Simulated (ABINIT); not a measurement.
Two runs on CsCdCl3 (Pm-3m).

The database entry behind the starting cell is an old determination (1928), so it need not match the best structure at ambient conditions.

Symmetry: Pm-3m, No. 221, cubic system. Conventional cell: a = 5.200 Å, b = 5.200 Å, c = 5.200 Å, α = 90.00°, β = 90.00°, γ = 90.00°. Nearest to Cs lie 12 Cl at 3.68 Å. Nearest to Cd lie 6 Cl at 2.60 Å. Nearest to Cl lie 2 Cd at 2.60 Å and 4 Cs at 3.68 Å. Farther neighbours and most contacts between anions are not listed.

```xyz
5
Lattice="5.2000 0.0000 0.0000 0.0000 5.2000 0.0000 0.0000 0.0000 5.2000" Properties=species:S:1:pos:R:3 pbc="T T T"
Cs    0.0000    0.0000    0.0000
Cd    2.6000    2.6000    2.6000
Cl    0.0000    2.6000    2.6000
Cl    2.6000    0.0000    2.6000
Cl    2.6000    2.6000    0.0000
```

The cell and positions come from the Crystallography Open Database and are kept as given unless a step says otherwise. Spin-orbit coupling is left out unless a run names it.

The first (ABINIT, G0W0 on LDA, norm-conserving files, 2×2×2 mesh, 196 bands, screening to 130.6 eV, Godby-Needs plasmon pole) moved the gap on the mesh from 1.51 eV to 3.70 eV.

**Question.** What gap does the second give (ABINIT, evGW on LDA, norm-conserving files, 2×2×2 mesh, 196 bands, screening to 130.6 eV, Godby-Needs plasmon pole, carried to self-consistency)?

4.55 eV, that is +0.86 eV from the first. Updating W too weakens the screening and widens the gap further.

The 2×2×2 mesh is coarse for this cell, which bears on the long-range parts of exchange and screening.

This is the ideal cubic cell; many perovskites, halides above all, are cubic only on average, and local tilts or off-centring can widen the gap.

Measured cost of this study's runs, whether or not they are used above (ABINIT, LDA, CsCdCl3, 5 atoms, cutoff 47 Ha), all on 4 MPI ranks of Arm Neoverse V1, shared host:

| run | k-mesh | bands | screening cutoff | frequencies | runs | wall time |
| --- | --- | --- | --- | --- | --- | --- |
| SCF | 4×4×4 | – | – | – | 1 | 1.7 min |
| states at fixed density | 2×2×2 | 214 | – | – | 1 | 3.8 min |
| screening | 2×2×2 | 196 | 4.8 Ha | plasmon pole | 1 | 82 s |
| G0W0 self-energy | 2×2×2 | 196 | 4.8 Ha | plasmon pole | 1 | 26 s |
| screening, one cycle | 2×2×2 | 196 | 4.8 Ha | plasmon pole | 6 | 27 to 64 s each |
| evGW self-energy, one cycle | 2×2×2 | 196 | 4.8 Ha | plasmon pole | 3 | 5.9 min each |

Each time is that of one step. Some steps read the files of earlier runs, which need not all be listed here.

[Paths, hosts, dates, memory and timing lines, banners, echoed tables and standing remarks are left out of the program output.]

[Logs are printed without paths, hosts, clocks, repeated set-up lines and the standing remarks that a program may print on its own settings, such as how far it seeks lower states.]

[Runs of the session that timed out or met a known fault of the program may be left out.]

[Hosts, paths, dates, database ids (printed as entryN), source tags and the programs' standing remarks are cut or masked in the printed files.]

[G0W0 gaps are taken among the corrected bands and points alone; a level outside them can change the order at an edge.]

[Where the unnamed code stands beside ABINIT at settings called matched, ABINIT's density can come from a denser mesh and the files from another edition; pairs whose starting gaps differed by over 0.03 eV were left out, so agreement reads better than it is.]
